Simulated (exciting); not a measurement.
# Core excitons at the B K edge of RbBe2BO3F2, part 2 of 2

Wanted: the near-edge spectrum and the bound core excitons at the B K edge of RbBe2BO3F2.

exciting sodium; X-ray absorption, core-level Bethe-Salpeter equation, exchange and statically screened direct term, Tamm-Dancoff, all-electron LAPW+lo LDA.

So far. Step 5 (Independent particles): Maxima (height): 1.9 eV (0.48), 4.1 eV (0.22), 9.5 eV (0.27), 13.3 eV (0.46) and 15.2 eV (0.27). Against the singlet run the r.m.s. difference is 88 %. The highest maximum lies at 1.9 eV (0.48), against -4.9 eV (1.00). Step 6 (Exchange alone): Maxima (height): 2.1 eV (0.40), 4.2 eV (0.25), 9.6 eV (0.25), 13.5 eV (0.46) and 15.2 eV (0.29). Against the independent-particle run the r.m.s. difference is 15 %. Moving the earlier curve by +0.2 eV leaves 9 %.

## Step 7: Broadening

Changed against the first singlet run: half width (eV) from 0.45 to 1.35.

File input.xml:

```
<input>
  <title>RbBe2BO3F2</title>
  <structure speciespath="." autormt="false" epslat="1.0e-5">
    <crystal>
      <basevect>4.1939636739 2.4213860561 12.4847905945</basevect>
      <basevect>-4.1939636739 2.4213860561 12.4847905945</basevect>
      <basevect>0.0000000000 -4.8427721123 12.4847905945</basevect>
    </crystal>
    <species speciesfile="Rb.xml" rmt="1.901">
      <atom coord="0.0000000000 0.0000000000 0.0000000000"/>
    </species>
    <species speciesfile="F.xml" rmt="1.253">
      <atom coord="0.7276666667 0.7276666667 0.7276666667"/>
      <atom coord="0.2723333333 0.2723333333 0.2723333333"/>
    </species>
    <species speciesfile="O.xml" rmt="1.253">
      <atom coord="0.5000000000 0.8080500000 0.1919500000"/>
      <atom coord="0.8080500000 0.1919500000 0.5000000000"/>
      <atom coord="0.1919500000 0.5000000000 0.8080500000"/>
    </species>
    <species speciesfile="B.xml" rmt="1.253">
      <atom coord="0.5000000000 0.5000000000 0.5000000000"/>
    </species>
    <species speciesfile="Be.xml" rmt="1.552">
      <atom coord="0.8048666667 0.8048666667 0.8048666667"/>
      <atom coord="0.1951333333 0.1951333333 0.1951333333"/>
    </species>
  </structure>
  <groundstate do="skip" xctype="LDA_PW" ngridk="3 3 3" rgkmax="6.5" gmaxvr="14" nempty="8" swidth="0.001" maxscl="100" epsengy="1e-5"/>
  <xs xstype="BSE" ngridk="3 3 3" ngridq="3 3 3" vkloff="0.097 0.273 0.493" rgkmax="6.5" nempty="47" gqmax="3" lmaxapwwf="5" lmaxemat="2" broad="0.04961" tevout="true">
    <energywindow intv="5.989 7.606" points="440"/>
    <screening screentype="full" nempty="75"/>
    <BSE xas="true" xasspecies="4" xasatom="1" xasedge="K" bsetype="singlet" nstlxas="1 43"/>
    <qpointset>
      <qpoint>0 0 0</qpoint>
    </qpointset>
    <plan>
      <doonly task="bse"/>
    </plan>
  </xs>
</input>
```

Started as:

```bash
OMP_NUM_THREADS=4 exciting
```

Numbers of over 12 decimals in the logs are rounded to 6 here.

What it wrote:

```text
| EXCITING SODIUM started for task bse ( 445)                                  =
Info(bselauncher): Init time:    1.097297
Info(bselauncher): Setting up and diagonalizing BSE Hamiltonian.
Info(bselauncher): Using momentum transfer vectors from list :   1 to  1
Info(bselauncher): Distributing qmt-points over   1 processes.
Info(bselauncher): BSE type: singlet
Info(bselauncher): Momentum transfer list index: iqmt=  1
Info(bselauncher): Momentum transfer: vqmtl=   0.000   0.000   0.000
Info(bse): Inspecting occupations...
[...]
Info(setup_bse_block): Setting up RR part of hamiltonian
Info(setup_bse_block): Singlet spin state
Info(bse): Diagonalizing RR Hamiltonian (TDA)
Info(bse): Invoking Lapack routine ZHEEVR
      2322 eigen solutions found in the interval:
         i1=       1 i2=    2322
Info(bse): Writing excition energies and oscillator strengths to text file.
Info(makespectrum_dist): Making spectrum using formula for coupling with time reversed AR basis.
Info(makespectrum_dist): Using formalism for vanishing momentum transfer.
Info(writederived): Writing quantities derived from the macroscopic dielectric function.
Info(bselauncher): Spectrum finished for iqmt=  1
Info(bselauncher): All done for BSE type singlet
```

It took 10 s on 4 threads of Arm Neoverse V1, shared host.

The spectrum differs from the singlet run by 41 % r.m.s. The highest maximum lies at 2.7 eV (0.42), against -4.9 eV (1.00). Only the width of each line changes; the area stays. A table step wider than the lines misses their tops.

```
E (eV)  first run  this run
 -11.0       0.01      0.02
 -10.0       0.01      0.03
  -9.0       0.01      0.04
  -8.0       0.02      0.06
  -7.0       0.05      0.11
  -6.0       0.14      0.21
  -5.0       0.91      0.35
  -4.0       0.23      0.26
  -3.0       0.07      0.15
  -2.0       0.04      0.11
  -1.0       0.05      0.12
   0.0       0.11      0.17
   1.0       0.24      0.26
   2.0       0.52      0.38
   3.0       0.61      0.41
   4.0       0.39      0.34
   5.0       0.21      0.25
   6.0       0.21      0.21
   7.0       0.18      0.19
   8.0       0.18      0.17
   9.0       0.16      0.15
  10.0       0.11      0.12
  11.0       0.09      0.10
  12.0       0.08      0.09
  13.0       0.07      0.08
  14.0       0.07      0.08
  15.0       0.06      0.07
  16.0       0.07      0.07
  17.0       0.07      0.07
  18.0       0.07      0.06
```

## Step 8: Local-field cutoff

Changed against the first singlet run: cutoff of the kernels (bohr⁻¹) from 3 to 2.

input.xml, as its differences from that of step 7:

```diff
@@ -29,3 +29,3 @@
   <groundstate do="skip" xctype="LDA_PW" ngridk="3 3 3" rgkmax="6.5" gmaxvr="14" nempty="8" swidth="0.001" maxscl="100" epsengy="1e-5"/>
-  <xs xstype="BSE" ngridk="3 3 3" ngridq="3 3 3" vkloff="0.097 0.273 0.493" rgkmax="6.5" nempty="47" gqmax="3" lmaxapwwf="5" lmaxemat="2" broad="0.04961" tevout="true">
+  <xs xstype="BSE" ngridk="3 3 3" ngridq="3 3 3" vkloff="0.097 0.273 0.493" rgkmax="6.5" nempty="47" gqmax="2" lmaxapwwf="5" lmaxemat="2" broad="0.01654" tevout="true">
     <energywindow intv="5.989 7.606" points="440"/>
@@ -37,3 +37,6 @@
     <plan>
-      <doonly task="bse"/>
+      <doonly task="xsgeneigvec"/>
+      <doonly task="screen"/>
+      <doonly task="scrcoulint"/>
+      <doonly task="exccoulint"/>
     </plan>
```

Started as:

```bash
OMP_NUM_THREADS=1 mpirun -n 4 exciting
```

What it wrote:

```text
| EXCITING SODIUM started for task xsgeneigvec ( 301)                          =
One-shot GS runs for BSE calculations
One-shot GS runs for k+qmt/2 grids
Info(xsgeneigvec): Generating eigenvectors for Q-point      1
Info(xsgeneigvec): Generation of eigenvectors finished
| EXCITING SODIUM started for task screen ( 430)                               =
Info(screenlauncher): Calculating screening for unshifted q-grid.
Info(screenlauncher): Number of q points:       7
Info(screenlauncher): lowest (partially)  unoccupied state:     25
Info(screenlauncher): highest (partially) occupied state  :     24
Info(screenlauncher): number of occupied states considered:   24
Info(screenlauncher): number of unoccupied states considered:   76
Info(screenlauncher): Starting loop over q-points
```

Run time: 11 min. Hardware: 4 MPI ranks.

The run was cut off at its time limit.

## Step 9: The levels of theory side by side

```
  level  curve passes 0.15 (eV)  highest maximum (eV)  its height
     IP                     1.2                   1.9        0.48
    RPA                     1.4                  13.5        0.46
singlet                    -5.9                  -4.9        1.00
```

```
E (eV)    IP   RPA  singlet
  -8.0  0.00  0.00     0.02
  -7.0  0.00  0.00     0.05
  -6.0  0.00  0.00     0.14
  -5.0  0.00  0.00     0.91
  -4.0  0.01  0.01     0.23
  -3.0  0.01  0.01     0.07
  -2.0  0.01  0.01     0.04
  -1.0  0.02  0.01     0.05
   0.0  0.04  0.03     0.11
   1.0  0.12  0.08     0.24
   2.0  0.45  0.39     0.52
   3.0  0.17  0.19     0.61
   4.0  0.22  0.24     0.39
   5.0  0.13  0.15     0.21
   6.0  0.10  0.09     0.21
   7.0  0.17  0.15     0.18
   8.0  0.21  0.19     0.18
   9.0  0.25  0.23     0.16
  10.0  0.25  0.24     0.11
  11.0  0.19  0.17     0.09
  12.0  0.37  0.32     0.08
  13.0  0.43  0.41     0.07
  14.0  0.34  0.38     0.07
  15.0  0.26  0.29     0.06
  16.0  0.24  0.27     0.07
  17.0  0.17  0.19     0.07
  18.0  0.15  0.16     0.07
```

## Step 10: Results

```json
{"absorber and edge": "B K, atom 7", "surroundings": "3 O at 1.37 Å (trigonal planar, site symmetry 32)", "first bright state": "-4.85 eV from the Kohn–Sham onset, on this mesh", "highest maximum": "-4.9 eV", "cost of the BSE run": "45 min on 4 MPI ranks of Arm Neoverse V1, shared host; the last task ran on as many threads"}
```

**Reading.** Is a core exciton bound? Yes on this mesh: the first bright state (over 5 % of the brightest) lies at -4.85 eV from the Kohn–Sham onset and at -5.14 eV from the lowest bare transition of its own mesh; weaker or dark states reach down to -5.33 eV. Changing the half width (eV) from 0.45 to 1.35 alters the spectrum by 41 % r.m.s. Exchange alone changes the independent-particle spectrum by 15 % r.m.s. A mesh of 27 points doesn't converge binding energies, and fine structure above the first lines is partly noise of the mesh. Exchange and the short-range direct term aren't converged in the kernel cutoff. The zero comes from the unshifted 3×3×3 ground-state mesh; it is exact only where the band minimum lies on that mesh. The Kohn–Sham onset, 175 eV, is no photon energy (tabulated edge of the element: 188 eV): the scale needs a rigid shift. No quasiparticle correction widens the gap or stretches the bands. Vibrations and energy-dependent lifetimes are left out. The structure is a published determination, not relaxed.

[Banner, clock and machine lines of the logs are left out without a mark of their own.]

[Logs are printed without paths, hosts, clocks, repeated set-up lines and the standing remarks that a program may print on its own settings, such as how far it seeks lower states.]

[Hosts, paths, dates, database ids (printed as entryN), source tags and the programs' standing remarks are cut or masked in the printed files.]
